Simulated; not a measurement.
**H_N (−1) in a 72-atom cell of GaN (P6_3mc)**

Aim: the structure, spin and electronic states of H_N in GaN (P6_3mc) with charge −1. The model is a cell of 72 host atoms with 1 N taken out and 1 H put in.

Calculated with an electronic-structure code; plane-wave PAW DFT, r2SCAN and HSE06; relaxation and single points of a defect supercell at fixed charge in a uniform background.

### Step 1. The structure

The cell holds 72 atoms: 36 Ga, 35 N and 1 H. Its edges and angles: a = 9.550 Å, b = 9.550 Å, c = 10.368 Å, α = 90.0°, β = 90.0°, γ = 120.0°. It derives from GaN (space group P6_3mc). Nearest the centre at fractional (0.556, 0.444, 0.438): H35 at 0.00 Å, Ga26 at 1.95 Å, Ga58 at 1.95 Å, Ga34 at 1.95 Å, Ga33 at 1.95 Å, N28 at 3.18 Å, N32 at 3.18 Å, N60 at 3.18 Å. The cell carries charge −1.

Structure file:

```xyz
72
Lattice="9.5498 0.0000 0.0000 -4.7749 8.2704 0.0000 0.0000 0.0000 10.3677" Properties=species:S:1:pos:R:3 pbc="T T T"
Ga    1.5916    0.9189    2.5873
Ga    0.0000    1.8378    5.1792
N     1.5916    0.9189    4.5405
N     0.0000    1.8378    1.9486
Ga    1.5916    0.9189    7.7711
Ga    0.0000    1.8378   10.3630
N     1.5916    0.9189    9.7243
N     0.0000    1.8378    7.1324
Ga    0.0000    3.6757    2.5873
Ga   -1.5917    4.5947    5.1792
N     0.0000    3.6757    4.5405
N    -1.5917    4.5947    1.9486
Ga    0.0000    3.6757    7.7711
Ga   -1.5917    4.5947   10.3630
N     0.0000    3.6757    9.7243
N    -1.5917    4.5947    7.1324
Ga   -1.5917    6.4325    2.5873
Ga   -3.1833    7.3515    5.1792
N    -1.5917    6.4325    4.5405
N    -3.1833    7.3515    1.9486
Ga   -1.5917    6.4325    7.7711
Ga   -3.1833    7.3515   10.3630
N    -1.5917    6.4325    9.7243
N    -3.1833    7.3515    7.1324
Ga    4.7750    0.9189    2.5873
Ga    3.1832    1.8378    5.1792
N     4.7750    0.9189    4.5405
N     3.1832    1.8378    1.9486
Ga    4.7750    0.9189    7.7711
Ga    3.1832    1.8378   10.3630
N     4.7750    0.9189    9.7243
N     3.1832    1.8378    7.1324
Ga    3.1833    3.6757    2.5873
Ga    1.5916    4.5947    5.1792
H     3.1833    3.6757    4.5405
N     1.5916    4.5947    1.9486
Ga    3.1833    3.6757    7.7711
Ga    1.5916    4.5947   10.3630
N     3.1833    3.6757    9.7243
N     1.5916    4.5947    7.1324
Ga    1.5917    6.4325    2.5873
Ga    0.0000    7.3515    5.1792
N     1.5917    6.4325    4.5405
N     0.0000    7.3515    1.9486
Ga    1.5917    6.4325    7.7711
Ga    0.0000    7.3515   10.3630
N     1.5917    6.4325    9.7243
N     0.0000    7.3515    7.1324
Ga    7.9582    0.9189    2.5873
Ga    6.3666    1.8378    5.1792
N     7.9582    0.9189    4.5405
N     6.3666    1.8378    1.9486
Ga    7.9582    0.9189    7.7711
Ga    6.3666    1.8378   10.3630
N     7.9582    0.9189    9.7243
N     6.3666    1.8378    7.1324
Ga    6.3666    3.6757    2.5873
Ga    4.7749    4.5947    5.1792
N     6.3666    3.6757    4.5405
N     4.7749    4.5947    1.9486
Ga    6.3666    3.6757    7.7711
Ga    4.7749    4.5947   10.3630
N     6.3666    3.6757    9.7243
N     4.7749    4.5947    7.1324
Ga    4.7749    6.4325    2.5873
Ga    3.1833    7.3515    5.1792
N     4.7749    6.4325    4.5405
N     3.1833    7.3515    1.9486
Ga    4.7749    6.4325    7.7711
Ga    3.1833    7.3515   10.3630
N     4.7749    6.4325    9.7243
N     3.1833    7.3515    7.1324
```

The host's dielectric constants go in as inputs: (5.83, 5.83, 6.02) for the electrons alone, (10.10, 10.10, 11.19) with the ions, computed on the host (DFPT, PBEsol).

The cell's shortest repeat is 9.5 Å.

The run is spin-polarised, with the moment locked to 1 μB.

### Step 2. Relaxing the atoms, r2SCAN

Random displacements of about 0.05 Å break the site symmetry at the start, so that the relaxation can reach a distorted minimum if there is one. Forces are taken at one point at (¼, ¼, ¼). The cell holds 1 electron more than the neutral one, with a uniform background that keeps it neutral on the whole. The electron count is odd, so at least one spin is unpaired; this run locks the moment at 1 μB.

qm1_M1.relax/input.yaml

```yaml
crystal:
  lattice:
    - [3.18327261, 0.0, 0.0]
    - [-1.5916363, 2.75679494, 0.0]
    - [0.0, 0.0, 5.18383173]
  atoms:
    - { symbol: Ga, position: [0.666667, 0.333333, 0.499106] }
    - { symbol: Ga, position: [0.333333, 0.666667, 0.999106] }
    - { symbol: "N", position: [0.666667, 0.333333, 0.875894] }
    - { symbol: "N", position: [0.333333, 0.666667, 0.375894] }
  supercell: [3, 3, 2]
  defects: [{ substitution: { at: 34, symbol: H } }]
total_charge: -1
basis:
  ecutwfc: 500
  xc_grid: 2
hamiltonian:
  xc: r2scan
  pseudopotentials: { kind: paw, paw: { folder: soft_1 } }
kpoints:
  mp_grid: { grid: [1, 1, 1], shift: [0.25, 0.25, 0.25] }
magnetization:
  spin_polarized: true
  initial_magnetization: 1
  spin_locking: { lock_magnetization: hard }
scf:
  occupations: { method: fixed }
  max_iter: 60
output:
  forces: true
  charged_corrections:
    epsilon: [5.83, 5.83, 6.02]
    static_epsilon: [10.1, 10.1, 11.19]
    defect_position: [0.555556, 0.444444, 0.437947]
relax:
  f_tol: 0.02
  max_steps: 60
  random_displacement: { amplitude: 0.05, seed: 1446 }
checkpoint:
  write: "../qm1_M1.relax.run"
  compress: false
  write_wavefunctions: true
  write_every: 100000
```

Command:

```bash
$ dft run input.yaml --threads 32 --pin off --max-ram 84787MiB --backend cuda --events-out ev --progress --plain --runs-dir out --max-vram 78GiB
```

Numbers of over 12 decimals in the logs are rounded to 6 here.

The program printed:

```text
[... repeated set-up lines and file paths are left out, and long positions are rounded to six places ...]
Warning: This run holds its total moment fixed (magnetization.spin_locking.lock_magnetization: hard) and mixes its density by anderson or broyden (scf.mixing.algorithm, typed or taken by auto). [...]
Engine: dft, aarch64-unknown-linux-gnu
Pseudopotentials: kind: paw
Pseudopotential: Ga, paw, valence charge 13, recommended cutoff 500 eV (meta_gga), soft_1/Ga.paw
Pseudopotential: N, paw, valence charge 5, recommended cutoff 500 eV (meta_gga), soft_1/N.paw
Pseudopotential: H, paw, valence charge 1, recommended cutoff 500 eV (meta_gga), soft_1/H.paw
Functional definition: r2SCAN
  parameter k0 = 0.174
  parameter k1 = 0.065
  parameter a1 = 4.9479
  exchange = r2scan_x(k0 = k0, k1 = k1, a1 = a1)
  correlation = r2scan_c
[...]
Crystal: 72 atoms, lattice volume = 818.845 Å³
Basis set: ecut = 500 eV, 20899 PW (Γ), exchange–correlation on 144×144×160 points (8 copies of the dense FFT grid, shifted against one another)
Bands: 395, of which v1, the nominal top of the filled ones, is band 323 counted from 1 (322 counted from 0)
Symmetry: 1 space group operations
k-points: 1
Non-local potential: Ga, projectors of the file, l = 0: 2, l = 1: 2, l = 2: 3, l = 3: 1
Non-local potential: N, projectors of the file, l = 0: 2, l = 1: 2, l = 2: 1
Non-local potential: H, projectors of the file, l = 0: 2, l = 1: 1
PAW form: soft (Blöchl's): semilocal exchange-correlation on the pseudo side does not see the compensation charge
PAW frozen core: Ga, regenerated for the run's functional (the file was generated under x = pbe(κ = 0.804, μ = 0.219515), c = pbe(β = 0.066725))
PAW frozen core: N, regenerated for the run's functional (the file was generated under x = pbe(κ = 0.804, μ = 0.219515), c = pbe(β = 0.066725))
PAW one-centre angular grid: Ga, 590 points (default); XC on 160 Gauss nodes
PAW one-centre angular grid: N, 302 points (default); XC on 160 Gauss nodes
PAW one-centre angular grid: H, 302 points (default); XC on 160 Gauss nodes
Initial density: superposition of atomic densities (chi_scale 0.1, normalization cell, long waves kept (reshape's long-wave potential 0.22 eV rms))
Starting moments: Σ|m| = 1 μB on 72 of 72 sites
Initial wavefunctions: pseudopotential atomic-orbital guess
[...]
Functional: x = r2scan, c = r2scan; τ floored in thin density (d = 2e-4 eV/Å³)
SCF iter   1: F=—  HF=-149977.272425 eV  |Δ(HF+E_count)|=         —  Δρ=5.52e-2 (↑5.36e-2 ↓5.52e-2)  dr2=8.32e1  dr2_τ=2.47e0  dr2_m=6.50e-2  M=1.000 μB ∫|m|=1.050 μB  Hψ=2070
preconditioner: auto → Resta (q_TF=auto, 2.622 Å⁻¹)  ε∞=4.5  [insulator: Δε(μ)=0.051 eV  Ē_g=17.726 eV  n_scr=236 (ndim 8)  ℏωp=33.0 eV  f_vac=0.000  ε∞_Penn≈4.5]
spin=Collinear: Resta preconditioning applied to the charge; magnetization (m = ρ↑ − ρ↓) channel mixes plain (no charge-response kernel on spin).
SCF iter   2: F=—  HF=-149964.714341 eV  |Δ(HF+E_count)|=    1.26e1  Δρ=3.49e-2 (↑3.49e-2 ↓3.46e-2)  dr2=3.04e1  dr2_τ=1.20e-1  dr2_m=3.27e-3  M=1.000 μB ∫|m|=1.214 μB  Hψ=1503  κ⁻¹=1.0e0(r=1)
[...]
SCF iter  20: F=-149962.803108 eV  HF=-149962.803108 eV  |Δ(HF+E_count)|=   6.03e-6  Δρ=5.67e-6 (↑5.67e-6 ↓5.12e-6)  dr2=9.35e-7  dr2_τ=3.34e-9  dr2_m=2.00e-8  M=1.000 μB ∫|m|=2.137 μB  Hψ=2297
SCF 1 converged in 20 iterations: F = -149962.803108 eV  dr2 = 9.35e-7
  greatest PAW one-centre occupation: 0.994 electrons in one spin orbital (limit 2), on the Ga atom at site 28 (counted from 0), in its partial waves of l = 2
relax step   1: F+E_penalty+E_count = -149962.80310775 eV  Δ(F+E_penalty+E_count) = +0.000e0 eV  max|allowed force component| = 1.588e0 eV/Å  Δτ_max = 0.0000 Å  (20 SCF iters, dr2 threshold 1.00e-5 eV, accepted)
[... the SCF cycles and remarks between the steps are left out from here to the last step ...]
relax step   3: F+E_penalty+E_count = -149965.12809420 eV  Δ(F+E_penalty+E_count) = -7.949e-1 eV  max|allowed force component| = 1.171e0 eV/Å  Δτ_max = 0.1892 Å  (9 SCF iters, dr2 threshold 7.87e-5 eV, accepted)
relax step   6: F+E_penalty+E_count = -149965.91583239 eV  Δ(F+E_penalty+E_count) = -1.217e-1 eV  max|allowed force component| = 6.538e-1 eV/Å  Δτ_max = 0.2000 Å  (7 SCF iters, dr2 threshold 5.43e-5 eV, accepted)
relax step   9: F+E_penalty+E_count = -149966.05406612 eV  Δ(F+E_penalty+E_count) = -1.720e-2 eV  max|allowed force component| = 1.739e-1 eV/Å  Δτ_max = 0.0399 Å  (8 SCF iters, dr2 threshold 9.68e-6 eV, accepted)
[...]
SCF 11 converged in 11 iterations: F = -149966.067908 eV  dr2 = 1.08e-7
[...]
relax step  12: F+E_penalty+E_count = -149966.07586014 eV  Δ(F+E_penalty+E_count) = -7.952e-3 eV  max|allowed force component| = 4.916e-2 eV/Å  Δτ_max = 0.0537 Å  (8 SCF iters, dr2 threshold 3.85e-6 eV, accepted)
[...]
SCF 14 converged in 8 iterations: F = -149966.077220 eV  dr2 = 8.22e-8
[...]
iter 1 solved again at ethr=1.28e-11 eV; its pass at ethr=3.10e-3 eV (dr2=8.28e-8 eV) is discarded
SCF iter   1: F=—  HF=-149966.077220 eV  |Δ(HF+E_count)|=         —  Δρ=1.67e-6 (↑1.66e-6 ↓1.67e-6)  dr2=8.21e-8  dr2_τ=3.90e-10  dr2_m=3.27e-10  M=1.000 μB ∫|m|=1.196 μB  Hψ=2789
[...]
SCF iter   2: F=-149966.077220 eV  HF=-149966.077220 eV  |Δ(HF+E_count)|=   4.14e-8  Δρ=1.30e-6 (↑1.27e-6 ↓1.30e-6)  dr2=4.84e-8  dr2_τ=2.06e-10  dr2_m=4.17e-11  M=1.000 μB ∫|m|=1.196 μB  Hψ=1658
SCF 15 converged in 2 iterations: F = -149966.077220 eV  dr2 = 4.84e-8
[...]
NSCF: frozen V_eff on 1 k-points
the band table was solved once a step of the walk had ended and its energy, with any forces and stress, was formed, with the checks that follow a solve (2855 applications of the Hamiltonian). They found nothing against the state; [...]
SCF converged after 2 iterations
Stability not checked: this state was not tested for a lower state beside it, because the mixer in use, unlike msr1, does not test its closes by its own steps (another_mixer; see scf.mixing.algorithm and scf.lower_state_search)
Magnetization: 1.0000 μB (323.0000 up, 322.0000 down)
Absolute magnetization: 1.1865 μB (∫|ρ↑−ρ↓|, with the PAW one-centre terms)
Spin contamination: 0.0066 ħ² per cell (⟨S²⟩ above its minimum at these occupations)
Per-site moments (μB) at R_I (Å): [(1.8002208321278472e-5, 0.803623), (-0.000272196, 0.800587), (0.024378, 0.788737), [... 6 left out ...]
Free energy (F): -149966.077220 eV
Harris-Foulkes:  -149966.077220 eV  (|F-HF|=4.14e-8)
Internal energy: -149966.077220 eV  (E = F + TS)
E sigma→0 (E₀):  -149966.077220 eV
Fermi energy:    11.752134 (↑ 11.752134, ↓ 10.493419) eV
--- Per-component energies (eV) ---
  E_band       = -594.197443
  E_kinetic    = 8556.693815
  E_local      = -51018.796497  (includes V_loc(G=0)·N_el)
  E_nonlocal   = -1948.959411
  E_hartree    = 32384.106047
  E_xc         = -4133.478635
  E_vxc        = -4988.467238  (∫ρ·V_xc dr)
  E_paw        = -76950.506239  (= ΣΔE_a)
  E_vpaw       = -16234.847840  (= ΣTr[D̂ρ^β])
  E_aug_tail   = 0.000805  (compensation charges beyond the density's cutoff)
  E_vtau       = 271.967038  (kinetic-family band-sum trace: ∫τ·v_τ [+ j·A + Jᵃ·Aᵃ] dr)
  E_ewald      = -56830.591986
  E_core_change = -24.545120  (= ΣΔE_core)
  E_smearing   = -0.000000  (= −TS)
  E_closure    = 0.000000  (closes the sum)
  E_deformation_potential = -17.997330  (in the stress; not in F)
  Σ components = -149966.077220   (vs F -149966.077220, Δ=0.00e0)
--- Forces (eV/Å), atoms counted from 1 ---
  atom   1  Ga    -0.00133430    -0.00120732     0.00085682
  atom   2  Ga     0.00244126     0.00066229    -0.00249115
  [... 4 atoms left out ...]
  [... 66 more lines of this table ...]
  max |Σ_I F_I| component: 3.82e-3 eV/Å
--- Charged-cell corrections in eV (Makov–Payne, q = -1.000 e, ε = [10.100, 10.100, 11.190]) ---
  F (periodic)     = -149966.077220  (uncorrected; the corrections below are reported, never added to it)
  E_corr1          = +0.209877  (monopole, q²α_M/2ε̄L, of the cell on which ε is isotropic)
  F Makov-Payne    = -149965.867343  (F + E_corr1; no measured alignment; for a localised charge, not one spread in a band: unchecked)
  no potential alignment in this run, which stands beside a crystal: run the host's input off dft write-host-input, and read the two finished runs by dft place-levels (neither reads a slab, a wire or a sheet, whose cell leaves a vacuum)
--- Band table (eV) ---
  k-point 0 ↑: bands = ["-7.2224", "-7.0177", "-7.0035", "-6.9071", "-6.7618", "-6.7210", "-6.6218", "-6.6112", "-6.6018", "-6.5185", [... rest cut ...]
  k-point 0 ↓: bands = ["-7.2126", "-7.0115", "-6.9859", "-6.8993", "-6.7565", "-6.6980", "-6.6167", "-6.6019", "-6.5898", "-6.5144", [... rest cut ...]
--- Relaxed structure (14 steps of the walk, 14 accepted, 0 SCFs on fresh bases) ---
  F+E_penalty+E_count = -149966.07722028 eV   max|allowed force component| = 1.132e-2 eV/Å
  atoms:
    - { symbol: Ga, position: [0.224687, 0.111113, 0.250306] }
    - { symbol: Ga, position: [0.115715, 0.226813, 0.499239] }
    [... 4 atoms left out ...]
  [... 66 more lines of this table ...]
```

The job ended after 20 s (1 × NVIDIA GB200 with 32 threads of Arm Neoverse V2, shared host; peak memory 2.3 GiB).

Relaxation path:

| step | energy less that of the first step (eV) | largest force component (eV/Å) |
| --- | --- | --- |
| 1 | 0.0000 | 1.5877 |
| 2 | -1.5301 | 1.1223 |
| 3 | -2.3250 | 1.1707 |
| 4 | -2.6802 | 0.9727 |
| 5 | -2.9911 | 0.4760 |
| 6 | -3.1127 | 0.6538 |
| 7 | -3.1915 | 0.3032 |
| 8 | -3.2338 | 0.2122 |
| 9 | -3.2510 | 0.1739 |
| 10 | -3.2606 | 0.0595 |
| 11 | -3.2648 | 0.1811 |
| 12 | -3.2728 | 0.0492 |
| 13 | -3.2730 | 0.0699 |
| 14 | -3.2741 | 0.0113 |

The atoms that moved most (Å, from the sites as typed, ahead of the random displacement, the mean shift of all atoms taken out):

| atom | dx | dy | dz | length |
| --- | --- | --- | --- | --- |
| H35 | -0.346 | -0.743 | -0.592 | 1.011 |
| Ga34 | 0.271 | 0.011 | 0.067 | 0.280 |
| Ga58 | -0.261 | 0.061 | 0.002 | 0.268 |
| N11 | 0.103 | 0.047 | 0.032 | 0.118 |
| N28 | 0.013 | -0.063 | -0.097 | 0.116 |
| N59 | -0.083 | 0.059 | 0.027 | 0.105 |
| Ga26 | -0.088 | -0.004 | 0.030 | 0.093 |
| Ga33 | 0.022 | -0.028 | -0.086 | 0.093 |

The largest force component ends at 0.0113 eV/Å, within the tolerance of 0.02 eV/Å. The energy fell by 3.27 eV, counted from the randomly displaced start.

Neighbours of H35 at the end:

| atom | distance (Å) |
| --- | --- |
| Ga33 | 1.655 |
| Ga26 | 1.692 |
| Ga34 | 2.331 |
| N28 | 2.422 |
| N3 | 2.520 |
| Ga58 | 2.702 |
| Ga1 | 2.721 |
| N27 | 2.810 |

[end of part 1 of 2]

[Logs are printed without paths, hosts, clocks, repeated set-up lines and the standing remarks that a program may print on its own settings, such as how far it seeks lower states.]

[Hosts, paths, dates, database ids (printed as entryN), source tags and the programs' standing remarks are cut or masked in the printed files.]

[A defect's name tells the site on which it was built; relaxed atoms can leave that site.]

[For some hosts the program warned that the k-mesh of the response run may be too coarse for force constants and the static dielectric constant; such warnings are not shown here.]
